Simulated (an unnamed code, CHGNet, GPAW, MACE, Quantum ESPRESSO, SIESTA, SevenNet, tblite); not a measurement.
# CsCl-type MgTl, displaced supercell (54 atoms) in other programs, against a plane-wave reference

How near do other programs and methods come to a plane-wave reference for CsCl-type MgTl, displaced supercell (54 atoms)? A plane-wave run serves as the reference.

Program: Quantum ESPRESSO 7.5. Level of theory: Kohn-Sham DFT, PBE, SSSP efficiency 1.3.0 pseudopotentials, plane waves. Results are calculated unless marked as measured.

The database entry behind the starting cell differs from later determinations by our own check (0.1 to 0.3 % short, probably kX units), so it need not match the best structure at ambient conditions.

## 1. The structure

The cell holds 54 atoms: 27 Mg and 27 Tl. Its edges and angles: a = 10.884 Å, b = 10.884 Å, c = 10.884 Å, α = 90.0°, β = 90.0°, γ = 90.0°. It derives from MgTl (CsCl-type), repeated 3×3×3. CsCl-type MgTl (a = 3.628 Å), 3 x 3 x 3 conventional cells; every coordinate displaced by a Gaussian of 0.05 Å. Then every atom was moved at random, 0.03 Å r.m.s. a Cartesian component.

## 2. Plane-wave reference

The input, pw.in:

```
&control
  calculation = 'scf'
  pseudo_dir = './pseudo'
  outdir = './tmp'
  disk_io = 'none'
  tprnfor = .true.
  tstress = .true.
/
&system
  ibrav = 0
  nat = 54
  ntyp = 2
  ecutwfc = 45
  ecutrho = 360
  nosym = .true.
  occupations = 'smearing'
  smearing = 'fd'
  degauss = 0.003675
/
&electrons
  conv_thr = 2.7e-07
  electron_maxstep = 100
  mixing_beta = 0.2
  mixing_mode = 'local-TF'
  diagonalization = 'david'
/
ATOMIC_SPECIES
Mg 24.305 Mg.upf
Tl 204.380 Tl.upf
CELL_PARAMETERS angstrom
10.88400 0.00000 0.00000
0.00000 10.88400 0.00000
0.00000 0.00000 10.88400
ATOMIC_POSITIONS crystal
Mg 0.00055 0.00123 0.99534
Tl 0.16648 0.15948 0.16622
Mg 0.99965 0.99845 0.33590
Tl 0.16893 0.16894 0.49956
Mg 0.99977 0.00533 0.66844
Tl 0.16261 0.16754 0.83246
Mg 0.98917 0.32823 0.99688
Tl 0.15824 0.50399 0.15657
Mg 0.00504 0.33456 0.33120
Tl 0.15634 0.50281 0.49511
Mg 0.99928 0.33274 0.66690
Tl 0.16388 0.50498 0.83032
[... 38 atom lines left out ...]
Mg 0.66979 0.66369 0.32759
Tl 0.83573 0.83413 0.49758
Mg 0.67057 0.66710 0.66688
Tl 0.83398 0.83373 0.83483
K_POINTS gamma
```

Run with:

```
OMP_NUM_THREADS=1 mpirun -np 4 pw.x -in pw.in > output.txt
```

Output:

```text
Program PWSCF
     gamma-point specific algorithms are used
     one sub-group per band group will be used
     scalapack distributed-memory algorithm (size of sub-group:  2*  2 procs)
     Parallelization info
     sticks:   dense  smooth     PW     G-vecs:    dense   smooth      PW
     Min        3026    1511    377               250842    88633   11074
     Max        3028    1514    380               250848    88640   11076
     Sum       12109    6049   1513              1003385   354543   44299
     bravais-lattice index     =            0
     lattice parameter (alat)  =      20.5678  a.u.
     unit-cell volume          =    8700.8604 (a.u.)^3
     number of atoms/cell      =           54
     number of atomic types    =            2
[... lines left out ...]
     number of k points=     1  Fermi-Dirac smearing, width (Ry)=  0.0037
[... lines left out ...]
     total energy              =   -4821.69135080 Ry
[... lines left out ...]
     total energy              =   -4821.59495116 Ry
[... lines left out ...]
     total energy              =   -4821.63156093 Ry
[... lines left out ...]
     c_bands:  4 eigenvalues not converged
[... lines left out ...]
     c_bands:  1 eigenvalues not converged
[... lines left out ...]
     total energy              =   -4821.63464662 Ry
[... lines left out ...]
     total energy              =   -4821.63465223 Ry
[... lines left out ...]
    -3.1091  -3.1045  -3.1020  -3.1004  -3.0996  -3.0984  -3.0968  -3.0938
[...]
11.2543  11.2804  11.2809  11.2882  11.3017  11.3294  11.3353  12.0118
    12.0186  12.0342  12.0523  12.0589  12.0650  12.0755  12.0804  12.0921
    12.3153  12.3275  12.3570  12.3634
     the Fermi energy is     8.0964 ev
!    total energy              =   -4821.63466159 Ry
     estimated scf accuracy    <       0.00000009 Ry
     smearing contrib. (-TS)   =      -0.04057130 Ry
     internal energy E=F+TS    =   -4821.59409030 Ry
     The total energy is F=E-TS. E is the sum of the following terms:
     one-electron contribution =    -929.33748169 Ry
     hartree contribution      =     769.11705781 Ry
     xc contribution           =   -1721.67892427 Ry
     ewald contribution        =   -2094.80333125 Ry
     one-center paw contrib.   =    -844.89141090 Ry
     convergence has been achieved in  12 iterations
     negative rho (up, down):  1.371E+00 0.000E+00
     Forces acting on atoms (cartesian axes, Ry/au):
     atom    1 type  1   force =    -0.00346698   -0.00118799    0.00434845
     atom    2 type  2   force =    -0.00231938    0.00096189   -0.00421388
     atom    3 type  1   force =    -0.00419333    0.00527361   -0.00017485
[...]
atom   53 type  1   force =    -0.00165441   -0.00077775    0.00248270
     atom   54 type  2   force =     0.00361753   -0.00596965   -0.00068695
     Total force =     0.063391     Total SCF correction =     0.000500
     Computing stress (Cartesian axis) and pressure
     negative rho (up, down):  1.371E+00 0.000E+00
          total   stress  (Ry/bohr**3)                   (kbar)     P=       56.86
   0.00038452   0.00000034  -0.00000413           56.56        0.05       -0.61
   0.00000034   0.00038184   0.00001376            0.05       56.17        2.02
  -0.00000413   0.00001376   0.00039320           -0.61        2.02       57.84
     Message from routine punch:
     Nothing written, as per user request (disk_io='none')
```

Elapsed: 1.8 min, on 4 MPI ranks of Arm Neoverse V1, shared host; peak memory 2.7 GiB; 7.3 min of CPU time.

Banners, paths, timers and routine set-up lines are dropped from the logs unmarked, and long logs keep their key lines alone; longer cuts are marked.

Numbers from this run:

| Quantity | Value |
| --- | --- |
| r.m.s. force component | 0.128 eV/Å |
| longest force | 0.5535 eV/Å |
| pressure | 5.686 GPa |

## 3. The other programs

The programs:
- CHGNet: machine-learned potential, published weights.
- GPAW 26.7.0: PAW with atomic orbitals (LCAO), plane waves or a real-space grid of spacing h.
- MACE: machine-learned potential, published weights.
- Quantum ESPRESSO 7.5: plane waves; labels (QE) give functional, pseudopotential set and cutoffs of waves/density.
- SIESTA 5.4.2: numerical atomic orbitals, whose automatically made sets are far from complete, with PseudoDojo norm-conserving potentials that we converted to its format (checked against plane waves on the same files for H, C, O, Si, Ge and Ca alone); labels give functional, basis size, energy shift and mesh cutoff.
- SevenNet: machine-learned potential, published weights.
- tblite 0.8.0: extended tight binding, driven from Python.

All use the same cell and atoms; the electronic-structure runs use the same k-mesh, and an electronic temperature of 580 K (0.05 eV) where levels are smeared.

Differences are against the plane-wave reference, forces as r.m.s. over components; share is that over the reference's r.m.s. force, slope the least-squares factor from reference forces to these. Total energies of different programs have different zeros and aren't compared.

```csv
run,"Δ force, r.m.s. (meV/Å)",share (%),slope,Δ pressure (GPa),cores,CPU time,memory (GiB)
reference,-,-,-,-,4,7.3 min,2.7
CHGNet r2SCAN potential,113,87.9,0.128,-5.44,1,-,-
"GPAW PBE, grid h 0.24 Å (coarse)",24.9,19.5,0.950,-,2,-,-
MACE MP-0b2 small potential,55.0,43.0,0.762,-4.09,1,-,-
"QE PBE, sssp-1.3.0-efficiency, 25/200 Ry (coarse)",0.914,0.714,0.996,-2.58,2,3 min,1.1
"SIESTA PBE, DZ, shift 0.01 Ry, mesh 500 Ry (coarse)",89.0,69.5,1.546,3.97,1,-,-
"SIESTA PBE, DZP, shift 0.01 Ry, mesh 200 Ry",51.8,40.4,1.203,2.55,1,-,-
"SIESTA PBE, DZP, shift 0.01 Ry, mesh 500 Ry",34.6,27.0,1.185,2.44,2,-,-
"SIESTA PBE, SZ, shift 0.01 Ry, mesh 500 Ry (coarse)",58.7,45.8,1.340,3.08,1,-,-
"SIESTA PBE, SZP, shift 0.01 Ry, mesh 500 Ry (coarse)",44.7,34.9,1.253,2.65,1,-,-
SevenNet l3i5 potential,58.7,45.8,0.911,-3.40,1,-,-
tblite GFN1-xTB,104,80.9,1.236,17.4,1,-,-
```

Rows marked coarse were listed beforehand as settings not expected to be converged; some can still land near the reference.

CPU time is summed over cores on a shared host, where runs went side by side, so it is rough. Memory under MPI is the largest rank's times the ranks.

Runs without a result: GPAW PBE, LCAO dzp, h 0.2 Å (cut off at its time limit); GPAW PBE, LCAO dzp, h 0.25 Å (cut off at its time limit); GPAW PBE, LCAO szp(dzp), h 0.2 Å (cut off at its time limit); GPAW PBE, LCAO dzp, h 0.2 Å, other mixer settings (cut off at its time limit).

Mean charges by element (e), by run and scheme:

```csv
run,scheme,Mg,Tl
"SIESTA PBE, DZP, shift 0.01 Ry, mesh 200 Ry",Hirshfeld,+0.09,-0.09
"SIESTA PBE, DZP, shift 0.01 Ry, mesh 500 Ry",Hirshfeld,+0.09,-0.09
tblite GFN1-xTB,Mulliken,-0.19,+0.19
```

Within one program, basis, potentials and functional, energies share a zero. Each run against its twin at the usual cutoff or grid and solver:

```csv
run,twin,Δ energy (meV/atom),"Δ force, r.m.s. (meV/Å)",CPU time over the twin's
"QE PBE, sssp-1.3.0-efficiency, 25/200 Ry","sssp-1.3.0-efficiency, 45/360 Ry",101,0.914,0.41 (this twin ran on 4 cores)
"SIESTA PBE, DZP, shift 0.01 Ry, mesh 200 Ry","DZP, shift 0.01 Ry, mesh 500 Ry",-9.67,35.4,-
```

## 4. Summary of results

```
reference r.m.s. force component                       : 0.128 eV/Å
nearest in forces                                      : QE PBE, sssp-1.3.0-efficiency, 25/200 Ry (coarse), 0.71 %
farthest in forces                                     : CHGNet r2SCAN potential, 88 %
```

In words: The PBE runs in local orbitals, coarse settings apart, differ by 27 % (SIESTA PBE, DZP, shift 0.01 Ry, mesh 500 Ry) to 40 % (SIESTA PBE, DZP, shift 0.01 Ry, mesh 200 Ry); basis, grid and potentials can all enter. Tight binding differs by 81 % (tblite GFN1-xTB); it is another model, with fitted parameters of its own, and the xTB methods hold dispersion. Machine-learned potentials differ by 43 % (MACE MP-0b2 small potential) to 88 % (CHGNet r2SCAN potential); they were trained on other programs' data, some at another functional. Among those trained on PBE data the slope goes as low as 0.76. Runs with settings chosen to be coarse differ by 0.71 % (QE PBE, sssp-1.3.0-efficiency, 25/200 Ry) to 70 % (SIESTA PBE, DZ, shift 0.01 Ry, mesh 500 Ry), their programs' other errors included. Of the electronic-structure runs, QE PBE, sssp-1.3.0-efficiency, 25/200 Ry comes nearest, at 0.71 % in 3 min against 7.3 min; its pressure misses by -2.6 GPa. SIESTA PBE, DZ, shift 0.01 Ry, mesh 500 Ry stiffens the forces by a factor of 1.55 while following their directions (correlation 0.963); the slopes of the 5 SIESTA runs lie between 1.18 and 1.55. In pressure, SIESTA PBE, DZ, shift 0.01 Ry, mesh 500 Ry misses by +4.0 GPa, at the same functional. Charges hang on model, scheme and program or settings: among these rows the mean for Mg runs from -0.19 to +0.09 e, even in sign. In the reference: levels near the Fermi energy are neither full nor empty under the smearing, so no gap is quoted. Periodic xTB results under one method name differ between programs and library versions. The potentials hold different valence shells: 405 electrons in the reference, 621 in SIESTA and 621 in GPAW; this bears on differences. The reference's pressure holds the uncorrected Pulay stress of its 45 Ry basis, so small pressure differences, and their order, may be the reference's own error. The electron count is odd in these runs, and they have no spin polarisation, so the unpaired electron is spread evenly over both spins. Machine-learned potentials mimic data converged in k, so the reference's own k-point error enters their differences. The reference's pressure of 5.7 GPa says that the cell would expand at this level of theory. The electronic-structure runs sample only Γ, in a cell whose shortest periodic width is 11 Å, which is coarse for a cell with partly filled levels. Spin–orbit coupling is left out, which matters for the levels of the heavy elements.

[Also dropped from logs without a mark: logging warnings of Python, and SIESTA's first energy breakdown and zero terms.]

[Logs are printed without paths, hosts, clocks, repeated set-up lines and the standing remarks that a program may print on its own settings, such as how far it seeks lower states.]

[Hosts, paths, dates, database ids (printed as entryN), source tags and the programs' standing remarks are cut or masked in the printed files.]
